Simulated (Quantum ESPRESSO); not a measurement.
## CsBr (Pm-3m): how pressure shifts the optical phonon

Wanted: a fit of frequency against volume for CsBr (Pm-3m), tested on a run that is left out of it.

Program: Quantum ESPRESSO 7.5. Level of theory: DFT PBE, scalar-relativistic, plane waves, PseudoDojo norm-conserving pseudopotentials. Results are calculated unless marked as measured.

The database entry behind the starting cell differs from later determinations by our own check (0.1 to 0.3 % short, probably kX units), so it need not match the best structure at ambient conditions.

## (1) The relaxed structure

It takes space group Pm-3m (No. 221, cubic). Conventional cell: a = 4.387 Å, b = 4.387 Å, c = 4.387 Å, α = 90.00°, β = 90.00°, γ = 90.00°. Nearest to Cs lie 8 Br at 3.80 Å. Nearest to Br lie 8 Cs at 3.80 Å. Farther neighbours and most contacts between anions are not listed.

Coordinates:

```xyz
2
Lattice="4.3870 0.0000 0.0000 0.0000 4.3870 0.0000 0.0000 0.0000 4.3870" Properties=species:S:1:pos:R:3 pbc="T T T"
Cs    0.0000    0.0000    0.0000
Br    2.1935    2.1935    2.1935
```

This is the cell after its relaxation at this level of theory, not the database cell from which that began.

## (2) Runs at several volumes

The relaxed cell is scaled uniformly; in this structure symmetry fixes all atoms, so nothing has to be relaxed anew. Each volume gets a ground state and a response at Γ. The mode followed is the highest one without the macroscopic field, of symmetry T1u; longitudinal polar modes lie higher. Cutoff 55 Ry, k mesh 8×8×8.

From the response at V/V₀ = 0.97:

What it wrote:

```text
[banners, grids, parts of the stress and lines that vanish by symmetry left out]
Program PHONON v.7.5
     Reading xml data from directory:

[...]
Exchange-correlation= PBE
                           (   1   4   3   4   0   0   0)
[...]
kinetic-energy cut-off    =      55.0000  Ry
     charge density cut-off    =     220.0000  Ry
     convergence threshold     =      1.0E-18
[...]
Exchange-correlation= PBE
                           (   1   4   3   4   0   0   0)
[...]
q = (   0.0000000   0.0000000   0.0000000 )
     49 Sym.Ops. (with q -> -q+G )
     G cutoff =  375.3064  (  30551 G-vectors)     FFT grid: ( 40, 40, 40)
     number of k points=    35
[...]
Mode symmetry, O_h (m-3m)  point group:
[...]
Dielectric constant
[...]
End of electric fields calculation
          Dielectric constant in cartesian axis
          (       2.994476006       0.000000000       0.000000000 )
          (       0.000000000       2.994476006       0.000000000 )
          (       0.000000000       0.000000000       2.994476006 )
          Effective charges (d Force / dE) in cartesian axis without acoustic sum rule applied (asr)
           atom    1  Cs    Mean Z*:        1.32056
      Ex  (        1.32056        0.00000        0.00000 )
      Ey  (        0.00000        1.32056        0.00000 )
      Ez  (        0.00000        0.00000        1.32056 )
           atom    2  Br    Mean Z*:       -1.32202
      Ex  (       -1.32202        0.00000        0.00000 )
      Ey  (        0.00000       -1.32202        0.00000 )
      Ez  (        0.00000        0.00000       -1.32202 )
          Effective charges Sum: Mean:       -0.00146
[...]
Effective charges (d Force / dE) in cartesian axis with asr applied:
           atom    1  Cs    Mean Z*:        1.32129
[...]
atom    2  Br    Mean Z*:       -1.32129
[...]
Representation #   1 modes #   1   2   3
[...]
End of self-consistent calculation
     Convergence has been achieved
     Representation #   2 modes #   4   5   6
[...]
End of self-consistent calculation
     Convergence has been achieved
[...]
Dielectric constant in cartesian axis
          (       2.994476006       0.000000000       0.000000000 )
          (       0.000000000       2.994476006       0.000000000 )
          (       0.000000000       0.000000000       2.994476006 )
          Effective charges (d Force / dE) in cartesian axis without acoustic sum rule applied (asr)
           atom    1  Cs    Mean Z*:        1.32056
      Ex  (        1.32056        0.00000        0.00000 )
      Ey  (        0.00000        1.32056        0.00000 )
      Ez  (        0.00000        0.00000        1.32056 )
           atom    2  Br    Mean Z*:       -1.32202
      Ex  (       -1.32202        0.00000        0.00000 )
      Ey  (        0.00000       -1.32202        0.00000 )
      Ez  (        0.00000        0.00000       -1.32202 )
          Effective charges Sum: Mean:       -0.00146
[...]
Effective charges (d Force / dE) in cartesian axis with asr applied:
           atom    1  Cs    Mean Z*:        1.32129
[...]
atom    2  Br    Mean Z*:       -1.32129
[...]
q = (    0.000000000   0.000000000   0.000000000 )
[...]
freq (    1) =      -0.082438 [THz] =      -2.749842 [cm-1]
     freq (    2) =      -0.082438 [THz] =      -2.749842 [cm-1]
     freq (    3) =      -0.082438 [THz] =      -2.749842 [cm-1]
     freq (    4) =       1.832147 [THz] =      61.113854 [cm-1]
     freq (    5) =       1.832147 [THz] =      61.113854 [cm-1]
     freq (    6) =       1.832147 [THz] =      61.113854 [cm-1]
[...]
Mode symmetry, O_h (m-3m)  point group:
     freq (   1-   3) =         -2.7  [cm-1]   --> T_1u G_15  G_4- I
     freq (   4-   6) =         61.1  [cm-1]   --> T_1u G_15  G_4- I

   JOB DONE.
```

One volume, V/V₀ = 1, is held back as a test.

```csv
V/V₀,volume (Å³/atom),pressure (GPa),ω (cm⁻¹)
0.97,40.950,0.40,61.11
1,42.217,0.00,held back
1.03,43.483,-0.34,49.21
```

## (3) The fit

The mode Grüneisen parameter is γ = −d ln ω / d ln V.

```csv
ln(V/V₀),ln ω
-0.0305,4.1127
0.0296,3.8961
```

A straight line through these points has the slope -3.609, so γ = 3.61; at V/V₀ = 1 it predicts ω = exp(4.0028 + 0.0000) = 54.75 cm⁻¹.

A parabola of pressure against ln V through V/V₀ = 0.97, 1 and 1.03 gives the bulk modulus B = −dP/d ln V = 12.3 GPa at V₀. With ω₀ from the fitted line the pressure coefficient follows as dω/dP = γ ω₀ / B = 3.61 × 54.7 / 12.3 = 16.1 cm⁻¹/GPa.

## (4) The run that was held back

What it wrote:

```text
[banners, grids, parts of the stress and lines that vanish by symmetry left out]
[banner, memory and clock lines left out]
Program PHONON v.7.5

[...]
Exchange-correlation= PBE
                           (   1   4   3   4   0   0   0)
[...]
(  10 q-points):
[...]
kinetic-energy cut-off    =      55.0000  Ry
     charge density cut-off    =     220.0000  Ry
     convergence threshold     =      1.0E-18
[...]
Exchange-correlation= PBE
                           (   1   4   3   4   0   0   0)
[...]
q = (   0.0000000   0.0000000   0.0000000 )
     49 Sym.Ops. (with q -> -q+G )
     G cutoff =  383.0053  (  31439 G-vectors)     FFT grid: ( 40, 40, 40)
     number of k points=    35
[...]
Mode symmetry, O_h (m-3m)  point group:
[...]
Dielectric constant
[...]
End of electric fields calculation
          Dielectric constant in cartesian axis
          (       2.936626151       0.000000000       0.000000000 )
          (      -0.000000000       2.936626151       0.000000000 )
          (       0.000000000       0.000000000       2.936626151 )
          Effective charges (d Force / dE) in cartesian axis without acoustic sum rule applied (asr)
           atom    1  Cs    Mean Z*:        1.31773
      Ex  (        1.31773        0.00000       -0.00000 )
      Ey  (        0.00000        1.31773        0.00000 )
      Ez  (        0.00000        0.00000        1.31773 )
           atom    2  Br    Mean Z*:       -1.31920
      Ex  (       -1.31920        0.00000        0.00000 )
      Ey  (        0.00000       -1.31920        0.00000 )
[...]
Mode symmetry, C_4v (4mm)  point group:
[...]
Representation #   1 mode #   1
[...]
Convergence has been achieved
     Representation #   2 mode #   2
[...]
Convergence has been achieved
     Representation #   3 modes #   3   4
[...]
Convergence has been achieved
     Representation #   4 modes #   5   6
[...]
Convergence has been achieved
[...]
q = (    0.250000000  -0.500000000  -0.500000000 )
[...]
freq (    5) =       2.060366 [THz] =      68.726398 [cm-1]
     freq (    6) =       2.060366 [THz] =      68.726398 [cm-1]
[...]
Mode symmetry, C_4v (4mm)  point group:
     freq (   1-   1) =         41.1  [cm-1]   --> A_1  G_1 D_1
     freq (   2-   3) =         50.6  [cm-1]   --> E    G_5 D_5
     freq (   4-   4) =         57.4  [cm-1]   --> B_2  G_4 D_2'
     freq (   5-   6) =         68.7  [cm-1]   --> E    G_5 D_5
[...]
Mode symmetry, O_h (m-3m)  point group:
[...]
Representation #   1 modes #   1   2   3
[...]
End of self-consistent calculation
     Convergence has been achieved
     Representation #   2 modes #   4   5   6
[...]
End of self-consistent calculation
     Convergence has been achieved
[...]
q = (   -0.500000000  -0.500000000  -0.500000000 )
[...]
freq (    1) =       1.531857 [THz] =      51.097259 [cm-1]
     freq (    2) =       1.531857 [THz] =      51.097259 [cm-1]
     freq (    3) =       1.531857 [THz] =      51.097259 [cm-1]
     freq (    4) =       2.041702 [THz] =      68.103837 [cm-1]
     freq (    5) =       2.041702 [THz] =      68.103837 [cm-1]
     freq (    6) =       2.041702 [THz] =      68.103837 [cm-1]
[...]
Mode symmetry, O_h (m-3m)  point group:
     freq (   1-   3) =         51.1  [cm-1]   --> T_1u G_15  G_4-
     freq (   4-   6) =         68.1  [cm-1]   --> T_2g G_25' G_5+
```

It gives 55.08 cm⁻¹ against the predicted 54.75 cm⁻¹, a miss of 0.3 cm⁻¹.

## (5) What came out

| Item | Value |
| --- | --- |
| mode Grüneisen parameter | 3.609 |
| bulk modulus | 12.3 GPa |
| pressure coefficient | 16.1 cm⁻¹/GPa |

What this shows: The highest optical mode of CsBr (Pm-3m) without the LO-TO term stiffens by 16.1 cm⁻¹ a GPa near the relaxed volume, with γ = 3.61. The power law meets all 3 runs within 0.61 %; between neighbouring volumes γ runs from 3.41 to 3.81. Such a coefficient turns a measured shift of this mode into a hydrostatic stress; uniaxial or biaxial stress splits the mode and needs deformation potentials. These are harmonic values at zero temperature for the structure held cubic, which a run at Γ can't show to be stable; the bulk modulus rests on three points.

Measured cost of this study's runs, whether or not they are used above (PBE, CsBr, 2 atoms, k-mesh 8×8×8, cutoff 55 Ry), all on 4 MPI ranks of Arm Neoverse V2, shared host:

| program | run | q-mesh | runs | wall time |
| --- | --- | --- | --- | --- |
| Quantum ESPRESSO's pw.x | SCF | – | 3 | 7.1 to 7.3 s each |
| Quantum ESPRESSO's ph.x | phonons by linear response | 4×4×4 | 1 | 34 min |
| Quantum ESPRESSO's ph.x | phonons by linear response | – | 2 | 92 to 93 s each |

Each time is that of one step. Some steps read the files of earlier runs, which need not all be listed here.

[Host names and launcher messages were left out of these logs when they were recorded.]

[Logs are printed without paths, hosts, clocks, repeated set-up lines and the standing remarks that a program may print on its own settings, such as how far it seeks lower states.]

[Hosts, paths, dates, database ids (printed as entryN), source tags and the programs' standing remarks are cut or masked in the printed files.]
